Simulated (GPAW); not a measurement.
## CaSe: what the settings do to the optical spectrum

Settings are changed, step by step, from a base run on CaSe. The cell comes from an older database entry, whose edges can differ from later determinations, mostly by under a per cent.

Method: DFT, PBE, plane-wave PAW (GPAW data sets), scalar-relativistic, RPA, optical limit, in GPAW 26.7.0.

The database entry behind the starting cell differs from later determinations by our own check (0.1 to 0.3 % short, probably kX units), so it need not match the best structure at ambient conditions.

### 1. Starting point

Symmetry: Fm-3m, No. 225, cubic system. The conventional cell has a = 5.912 Å, b = 5.912 Å, c = 5.912 Å, α = 90.00°, β = 90.00°, γ = 90.00°. Nearest to Se lie 6 Ca at 2.96 Å. Nearest to Ca lie 6 Se at 2.96 Å. Farther neighbours and most contacts between anions are not listed.

As a file:

```cif
data_structure
_symmetry_space_group_name_H-M 'P 1'
_symmetry_Int_Tables_number 1
_cell_length_a 4.1804
_cell_length_b 4.1804
_cell_length_c 4.1804
_cell_angle_alpha 60.000
_cell_angle_beta 60.000
_cell_angle_gamma 60.000
_cell_volume 51.66
loop_
_atom_site_label
_atom_site_type_symbol
_atom_site_fract_x
_atom_site_fract_y
_atom_site_fract_z
_atom_site_occupancy
Se1 Se 0.50000 0.50000 0.50000 1
Ca2 Ca 0.00000 0.00000 0.00000 1
```

### 2. Ground state

The self-consistent density comes first; it also tells whether there is a gap, which decides the occupations and the need for a Drude term.

This step: DFT, PBE, plane-wave PAW (GPAW data sets), scalar-relativistic, ground state (GPAW 26.7.0).

gs.py reads:

```python
from ase import Atoms
from ase.dft.bandgap import bandgap
from gpaw import GPAW, PW, FermiDirac

atoms = Atoms(['Se', 'Ca'],
              cell=[[0.000000000000, 2.956000000000, 2.956000000000],
                    [2.956000000000, 0.000000000000, 2.956000000000],
                    [2.956000000000, 2.956000000000, 0.000000000000]],
              scaled_positions=[[0.500000000000, 0.500000000000, 0.500000000000],
                                [0.000000000000, 0.000000000000, 0.000000000000]],
              pbc=[True, True, True])
atoms.calc = GPAW(mode=PW(500), xc='PBE', kpts={'size': (7, 7, 7), 'gamma': True},
                  occupations=FermiDirac(0.05), maxiter=150, txt='gs.txt')
print('energy (eV)', atoms.get_potential_energy())
print('Fermi level (eV)', atoms.calc.get_fermi_level())
print('valence electrons', atoms.calc.get_number_of_electrons())
print('gap (eV)', bandgap(atoms.calc, output=None)[0])
print('direct gap (eV)', bandgap(atoms.calc, direct=True, output=None)[0])
atoms.calc.write('gs.gpw')
```

Launch:

```sh
$ OMP_NUM_THREADS=1 python gs.py
```

Numbers of over 12 decimals in the logs are rounded to 6 here.

The log of the run:

```text
__  _  _
 | _ |_)|_||  |
 |__||  | ||/\| - 26.7.0

Versions:
  Python: 3.12.14
  ASE:    3.29.0
  Numpy:  2.5.5
  Scipy:  1.18.1
  Libxc:  7.0.0

Input parameters:
  mode=PW(ecut=500.0),
  kpts=MonkhorstPack(size=(7, 7, 7), gamma=True),
  maxiter=150,
  occupations=Occupations(name='fermi-dirac', width=0.05, fixmagmom=False),
  xc=XC(name='PBE')

Diagonalizing LCAO Hamiltonian
Converting LCAO to pw mode

[...]
|          7 |         4.500 |     2.000 |
|          8 |         7.863 |     0.000 |

Gap: 2.548 eV
Transition (v -> c):
  (s=0, k=0, n=7, [0.00, 0.00, 0.00]) -> (s=0, k=15, n=8, [0.43, 0.43, -0.14])
Direct/indirect transitions are different
Direct gap: 3.363 eV
Transition at: (s=0, k=0, n=7, [0.00, 0.00, 0.00])

--- standard output ---
energy (eV) -9.561859
Fermi level (eV) 5.836919
valence electrons 16.0
gap (eV) 2.548442
direct gap (eV) 3.363335
[key lines of the parts left out:]
Converged in 9 steps
Free energy:      -9.561859
dipole moment: (-19.514988, -19.514988, -19.514988)  # |e|*Ang
```

It took 7.1 s on 1 thread of Arm Neoverse V1, shared host; peak memory 0.14 GiB.

Read-outs, printed or worked out from the files:

```
energy                 : -9.562 eV
Fermi energy           : 5.837 eV
gap on the k-mesh      : 2.548 eV
direct gap on the mesh : 3.363 eV
electrons              : 16
```

There is a gap, 2.55 eV on this mesh (points off the mesh can give less), so no carriers' term is needed.

### 3. Bands for the response

The response needs many more empty bands than the density does.

This step: DFT, PBE, plane-wave PAW (GPAW data sets), scalar-relativistic, bands at fixed density (GPAW 26.7.0).

nscf.py reads:

```python
from ase.dft.bandgap import bandgap
from gpaw import GPAW, FermiDirac

calc = GPAW('gs.gpw').fixed_density(kpts={'size': (10, 10, 10), 'gamma': True}, nbands=53, convergence={'bands': 47},
                                    occupations=FermiDirac(0.001), txt='nscf.txt')
print('gap (eV)', bandgap(calc, output=None)[0])
print('direct gap (eV)', bandgap(calc, direct=True, output=None)[0])
print('top band over the Fermi level (eV)', min(calc.get_eigenvalues(kpt=k)[46] for k in range(len(calc.get_ibz_k_points()))) - calc.get_fermi_level())
calc.write('full.gpw', mode='all')
```

Launch:

```sh
$ OMP_NUM_THREADS=1 python nscf.py
```

The log of the run:

```text
Diagonalizing LCAO Hamiltonian
Converting LCAO to pw mode
convergence criteria:
- Maximum integral of absolute [eigenst]ate change: 4e-08 eV^2 / valence electron
maximum number of iterations: 150

SCF iterations
|iter     |      energy | eigst |  dens |
|iter:   1||             | +3.93 |       |
|iter:   2||             | +2.57 |       |
|iter:   3||             | +1.44 |       |
[...]
|iter:  11||             | -6.38 |       |
|iter:  12||             | -7.04 |       |
|iter:  13||             | -7.56c|       |
SCF steps: 13
  __  _  _
 | _ |_)|_||  |
 |__||  | ||/\| - 26.7.0

Versions:
  Python: 3.12.14
  ASE:    3.29.0
  Numpy:  2.5.5
  Scipy:  1.18.1
  Libxc:  7.0.0

Input parameters:
  mode=PW(ecut=500.0),
  convergence={'bands': 47},
  gpts=array([24, 24, 24]),
  kpts=MonkhorstPack(size=(10, 10, 10), gamma=True),
  maxiter=150,
  nbands=53,
  occupations=Occupations(name='fermi-dirac', width=0.001, fixmagmom=False),
  parallel={},
  xc=XC(name='PBE')

--- standard output ---
gap (eV) 2.044872
direct gap (eV) 2.981639
top band over the Fermi level (eV) 37.272202
```

Run time: 89 s. Hardware: 1 thread; peak memory 0.21 GiB.

Numbers from this step:

```
gap on the k-mesh      : 2.045 eV
direct gap on the mesh : 2.982 eV
```

### 4. Dielectric function, RPA

Transitions between filled and empty bands, summed over the zone, give the optical response, so mesh, band count and broadening shape it.

The induced potential is part of this response.

This step: DFT, PBE, plane-wave PAW (GPAW data sets), scalar-relativistic, RPA, optical limit (GPAW 26.7.0).

df.py reads:

```python
from gpaw.response.df import DielectricFunction

df = DielectricFunction('full.gpw', frequencies={'type': 'nonlinear', 'domega0': 0.03, 'omega2': 8},
                        ecut=50,
                        eta=0.15,
                        nbands=47,
                        txt='df.txt')
for direction in ['x']:
    df.get_dielectric_function(xc='RPA', direction=direction, filename=f'df_{direction}.csv')
```

Launch:

```sh
$ OMP_NUM_THREADS=1 python df.py
```

The log of the run:

```text
Using integrator: PointIntegrator
NonLinearFrequencyDescriptor(from 0.000 to 81.948 eV, 522 points)
Nonperiodic BCs:  [False False False]
Using integrator: PointIntegrator
NonLinearFrequencyDescriptor(from 0.000 to 81.948 eV, 522 points)
Nonperiodic BCs:  [False False False]

Calculating chi0 body with:
    Ground state adapter containing:
    Number of spins: 1
    Number of kpoints: 1000
    Number of irreducible kpoints: 47
    Number of completely occupied states: 8
    Number of partially occupied states: 8

    Linear response parametrization:
    q_c: [0.0, 0.0, 0.0]
[...]
Calculating chi0 optical extensions with:
    Ground state adapter containing:
    Number of spins: 1
    Number of kpoints: 1000
    Number of irreducible kpoints: 47
    Number of completely occupied states: 8
    Number of partially occupied states: 8

    Linear response parametrization:
    Number of frequency points: 522
    Planewave cutoff: 50.0
    Number of bands: 47
    Number of planewaves: 51
    Broadening (eta): 0.15
Integrating chi0 head and wings.

Symmetries of q_c:
    Direct symmetries (Uq -> q): 48
    Indirect symmetries (TUq -> q): 0
In total 48 allowed symmetries.

47 groups of equivalent kpoints. 95.3% reduction.

Integral kind: spectral function wings
```

The job ended after 13 s (1 thread; peak memory 0.26 GiB).

This step gave:

| Quantity | Value |
| --- | --- |
| electronic dielectric constant ε∞, mean over x, y and z (by symmetry where fewer were run) | 5.159 |
| main peak of Im epsilon, first axis | 5.520 eV |

Values under the direct gap are tails of Lorentzian lines. Im ε, E ∥ x against photon energy; read off at these points:

```tsv
photon energy (eV)	Im ε, E ∥ x
0.00	0
0.50	0.0227
1.00	0.0492
1.50	0.0860
2.00	0.149
2.50	0.301
3.00	1.29
3.50	3.22
4.00	5.16
4.50	6.09
4.61	6.30
5.00	5.65
5.50	6.38
6.00	5.70
6.28	6.23
6.50	5.58
7.00	5.80
7.50	5.38
8.00	3.55
8.50	3.18
9.00	2.06
9.50	1.43
10.00	1.71
10.50	1.69
11.00	1.64
11.50	2.24
12.00	1.50
12.50	1.12
13.00	0.880
13.50	0.723
```

### 5. Scissors of 0.4 eV

The gap is opened by hand; the transitions move up and the static response falls.

Edit df.py of step 4 so:

```diff
@@ -6,2 +6,3 @@
                         nbands=47,
+                        eshift=0.4,
                         txt='df.txt')
```

Launch:

```sh
$ OMP_NUM_THREADS=1 python df.py
```

The log of the run:

```text
Using integrator: PointIntegrator
NonLinearFrequencyDescriptor(from 0.000 to 81.948 eV, 522 points)
Nonperiodic BCs:  [False False False]
Using integrator: PointIntegrator
NonLinearFrequencyDescriptor(from 0.000 to 81.948 eV, 522 points)
Nonperiodic BCs:  [False False False]

Calculating chi0 body with:
    Ground state adapter containing:
    Number of spins: 1
    Number of kpoints: 1000
    Number of irreducible kpoints: 47
    Number of completely occupied states: 8
    Number of partially occupied states: 8

    Linear response parametrization:
    q_c: [0.0, 0.0, 0.0]
[...]
Calculating chi0 optical extensions with:
    Ground state adapter containing:
    Number of spins: 1
    Number of kpoints: 1000
    Number of irreducible kpoints: 47
    Number of completely occupied states: 8
    Number of partially occupied states: 8

    Linear response parametrization:
    Number of frequency points: 522
    Planewave cutoff: 50.0
    Number of bands: 47
    Number of planewaves: 51
    Broadening (eta): 0.15
Integrating chi0 head and wings.

Symmetries of q_c:
    Direct symmetries (Uq -> q): 48
    Indirect symmetries (TUq -> q): 0
In total 48 allowed symmetries.

47 groups of equivalent kpoints. 95.3% reduction.

Integral kind: spectral function wings
```

Wall time 13 s (1 thread); peak memory 0.26 GiB.

Numbers from this step:

| Item | Value |
| --- | --- |
| electronic dielectric constant ε∞, mean over x, y and z (by symmetry where fewer were run) | 4.904 |
| main peak of Im epsilon, first axis | 5.920 eV |

The runs together. The Im ε by photon energy; read off at these points:

```tsv
photon energy (eV)	base run	scissors of 0.4 eV
0.00	0	0
0.50	0.0227	0.0176
1.00	0.0492	0.0376
1.50	0.0860	0.0634
2.00	0.149	0.102
2.50	0.301	0.173
3.00	1.29	0.371
3.50	3.22	1.60
4.00	5.16	3.60
4.50	6.09	5.10
4.61	6.30	5.12
5.00	5.65	6.31
5.50	6.38	6.10
5.92	5.87	6.42
6.00	5.70	6.34
6.28	6.23	5.97
6.50	5.58	5.61
7.00	5.80	5.69
7.50	5.38	5.75
8.00	3.55	4.86
8.50	3.18	3.44
9.00	2.06	3.03
9.50	1.43	1.65
10.00	1.71	1.46
10.50	1.69	1.68
11.00	1.64	1.66
11.50	2.24	1.70
12.00	1.50	2.34
12.50	1.12	1.50
13.00	0.880	1.04
13.50	0.723	0.856
```

ε∞ goes from 5.16 to 4.90 and the main peak goes from 5.52 to 5.92 eV, at about the same cost with the bands' step included (this step alone took 13 s, against 13 s).

### 6. Scissors of 0.8 eV

A scissors shift moves all empty bands up rigidly, as a cheap stand-in for the quasiparticle correction.

Edit df.py of step 5 so:

```diff
@@ -6,3 +6,3 @@
                         nbands=47,
-                        eshift=0.4,
+                        eshift=0.8,
                         txt='df.txt')
```

Launch:

```sh
$ OMP_NUM_THREADS=1 python df.py
```

The log of the run:

```text
Using integrator: PointIntegrator
NonLinearFrequencyDescriptor(from 0.000 to 81.948 eV, 522 points)
Nonperiodic BCs:  [False False False]
Using integrator: PointIntegrator
NonLinearFrequencyDescriptor(from 0.000 to 81.948 eV, 522 points)
Nonperiodic BCs:  [False False False]

Calculating chi0 body with:
    Ground state adapter containing:
    Number of spins: 1
    Number of kpoints: 1000
    Number of irreducible kpoints: 47
    Number of completely occupied states: 8
    Number of partially occupied states: 8

    Linear response parametrization:
    q_c: [0.0, 0.0, 0.0]
[...]
Calculating chi0 optical extensions with:
    Ground state adapter containing:
    Number of spins: 1
    Number of kpoints: 1000
    Number of irreducible kpoints: 47
    Number of completely occupied states: 8
    Number of partially occupied states: 8

    Linear response parametrization:
    Number of frequency points: 522
    Planewave cutoff: 50.0
    Number of bands: 47
    Number of planewaves: 51
    Broadening (eta): 0.15
Integrating chi0 head and wings.

Symmetries of q_c:
    Direct symmetries (Uq -> q): 48
    Indirect symmetries (TUq -> q): 0
In total 48 allowed symmetries.

47 groups of equivalent kpoints. 95.3% reduction.

Integral kind: spectral function wings
```

The job ended after 13 s (1 thread; peak memory 0.26 GiB).

Read-outs, printed or worked out from the files:

| Property | Result |
| --- | --- |
| electronic dielectric constant ε∞, mean over x, y and z (by symmetry where fewer were run) | 4.681 |
| main peak of Im epsilon, first axis | 6.315 eV |

The runs together. Im ε against photon energy; read off at these points:

```tsv
photon energy (eV)	base run	scissors of 0.8 eV
0.00	0	0
0.50	0.0227	0.0140
1.00	0.0492	0.0295
1.50	0.0860	0.0487
2.00	0.149	0.0752
2.50	0.301	0.117
3.00	1.29	0.200
3.50	3.22	0.473
4.00	5.16	2.03
4.50	6.09	4.17
4.61	6.30	4.87
5.00	5.65	5.14
5.50	6.38	6.01
6.00	5.70	6.21
6.28	6.23	6.41
6.33	6.17	6.42
6.50	5.58	6.33
7.00	5.80	5.95
7.50	5.38	5.64
8.00	3.55	5.85
8.50	3.18	4.41
9.00	2.06	3.46
9.50	1.43	2.85
10.00	1.71	1.44
10.50	1.69	1.60
11.00	1.64	1.60
11.50	2.24	1.65
12.00	1.50	1.78
12.50	1.12	2.13
13.00	0.880	1.45
13.50	0.723	0.992
```

ε∞ goes from 5.16 to 4.68 and the main peak goes from 5.52 to 6.31 eV, at about the same cost with the bands' step included (this step alone took 13 s, against 13 s).

### 7. Scissors of 1.2 eV

Edit df.py of step 6 so:

```diff
@@ -6,3 +6,3 @@
                         nbands=47,
-                        eshift=0.8,
+                        eshift=1.2,
                         txt='df.txt')
```

Launch:

```sh
$ OMP_NUM_THREADS=1 python df.py
```

The log of the run:

```text
Using integrator: PointIntegrator
NonLinearFrequencyDescriptor(from 0.000 to 81.948 eV, 522 points)
Nonperiodic BCs:  [False False False]
Using integrator: PointIntegrator
NonLinearFrequencyDescriptor(from 0.000 to 81.948 eV, 522 points)
Nonperiodic BCs:  [False False False]

Calculating chi0 body with:
    Ground state adapter containing:
    Number of spins: 1
    Number of kpoints: 1000
    Number of irreducible kpoints: 47
    Number of completely occupied states: 8
    Number of partially occupied states: 8

    Linear response parametrization:
    q_c: [0.0, 0.0, 0.0]
[...]
Calculating chi0 optical extensions with:
    Ground state adapter containing:
    Number of spins: 1
    Number of kpoints: 1000
    Number of irreducible kpoints: 47
    Number of completely occupied states: 8
    Number of partially occupied states: 8

    Linear response parametrization:
    Number of frequency points: 522
    Planewave cutoff: 50.0
    Number of bands: 47
    Number of planewaves: 51
    Broadening (eta): 0.15
Integrating chi0 head and wings.

Symmetries of q_c:
    Direct symmetries (Uq -> q): 48
    Indirect symmetries (TUq -> q): 0
In total 48 allowed symmetries.

47 groups of equivalent kpoints. 95.3% reduction.

Integral kind: spectral function wings
```

Run time: 14 s. Hardware: 1 thread; peak memory 0.26 GiB.

Numbers from this step:

* electronic dielectric constant ε∞, mean over x, y and z (by symmetry where fewer were run): 4.486
* main peak of Im epsilon, first axis: 6.721 eV

The runs together. Im ε against photon energy; read off at these points:

```tsv
photon energy (eV)	base run	scissors of 1.2 eV
0.00	0	0
0.50	0.0227	0.0114
1.00	0.0492	0.0238
1.50	0.0860	0.0386
2.00	0.149	0.0579
2.50	0.301	0.0859
3.00	1.29	0.133
3.50	3.22	0.231
4.00	5.16	0.641
4.50	6.09	2.62
4.61	6.30	3.03
5.00	5.65	4.81
5.50	6.38	5.27
6.00	5.70	5.63
6.28	6.23	6.03
6.50	5.58	5.94
6.71	5.59	6.45
7.00	5.80	6.19
7.50	5.38	6.26
8.00	3.55	5.45
8.50	3.18	5.78
9.00	2.06	4.00
9.50	1.43	3.53
10.00	1.71	2.74
10.50	1.69	1.45
11.00	1.64	1.75
11.50	2.24	1.56
12.00	1.50	1.68
12.50	1.12	1.89
13.00	0.880	1.76
13.50	0.723	1.37
```

ε∞ goes from 5.16 to 4.49 and the main peak goes from 5.52 to 6.72 eV, at about the same cost with the bands' step included (this step alone took 14 s, against 13 s).

(Part 1 of 2 ends here.)

[Machine, clock and banner lines and Python warnings are left out of the logs.]

[Logs are printed without paths, hosts, clocks, repeated set-up lines and the standing remarks that a program may print on its own settings, such as how far it seeks lower states.]

[Hosts, paths, dates, database ids (printed as entryN), source tags and the programs' standing remarks are cut or masked in the printed files.]
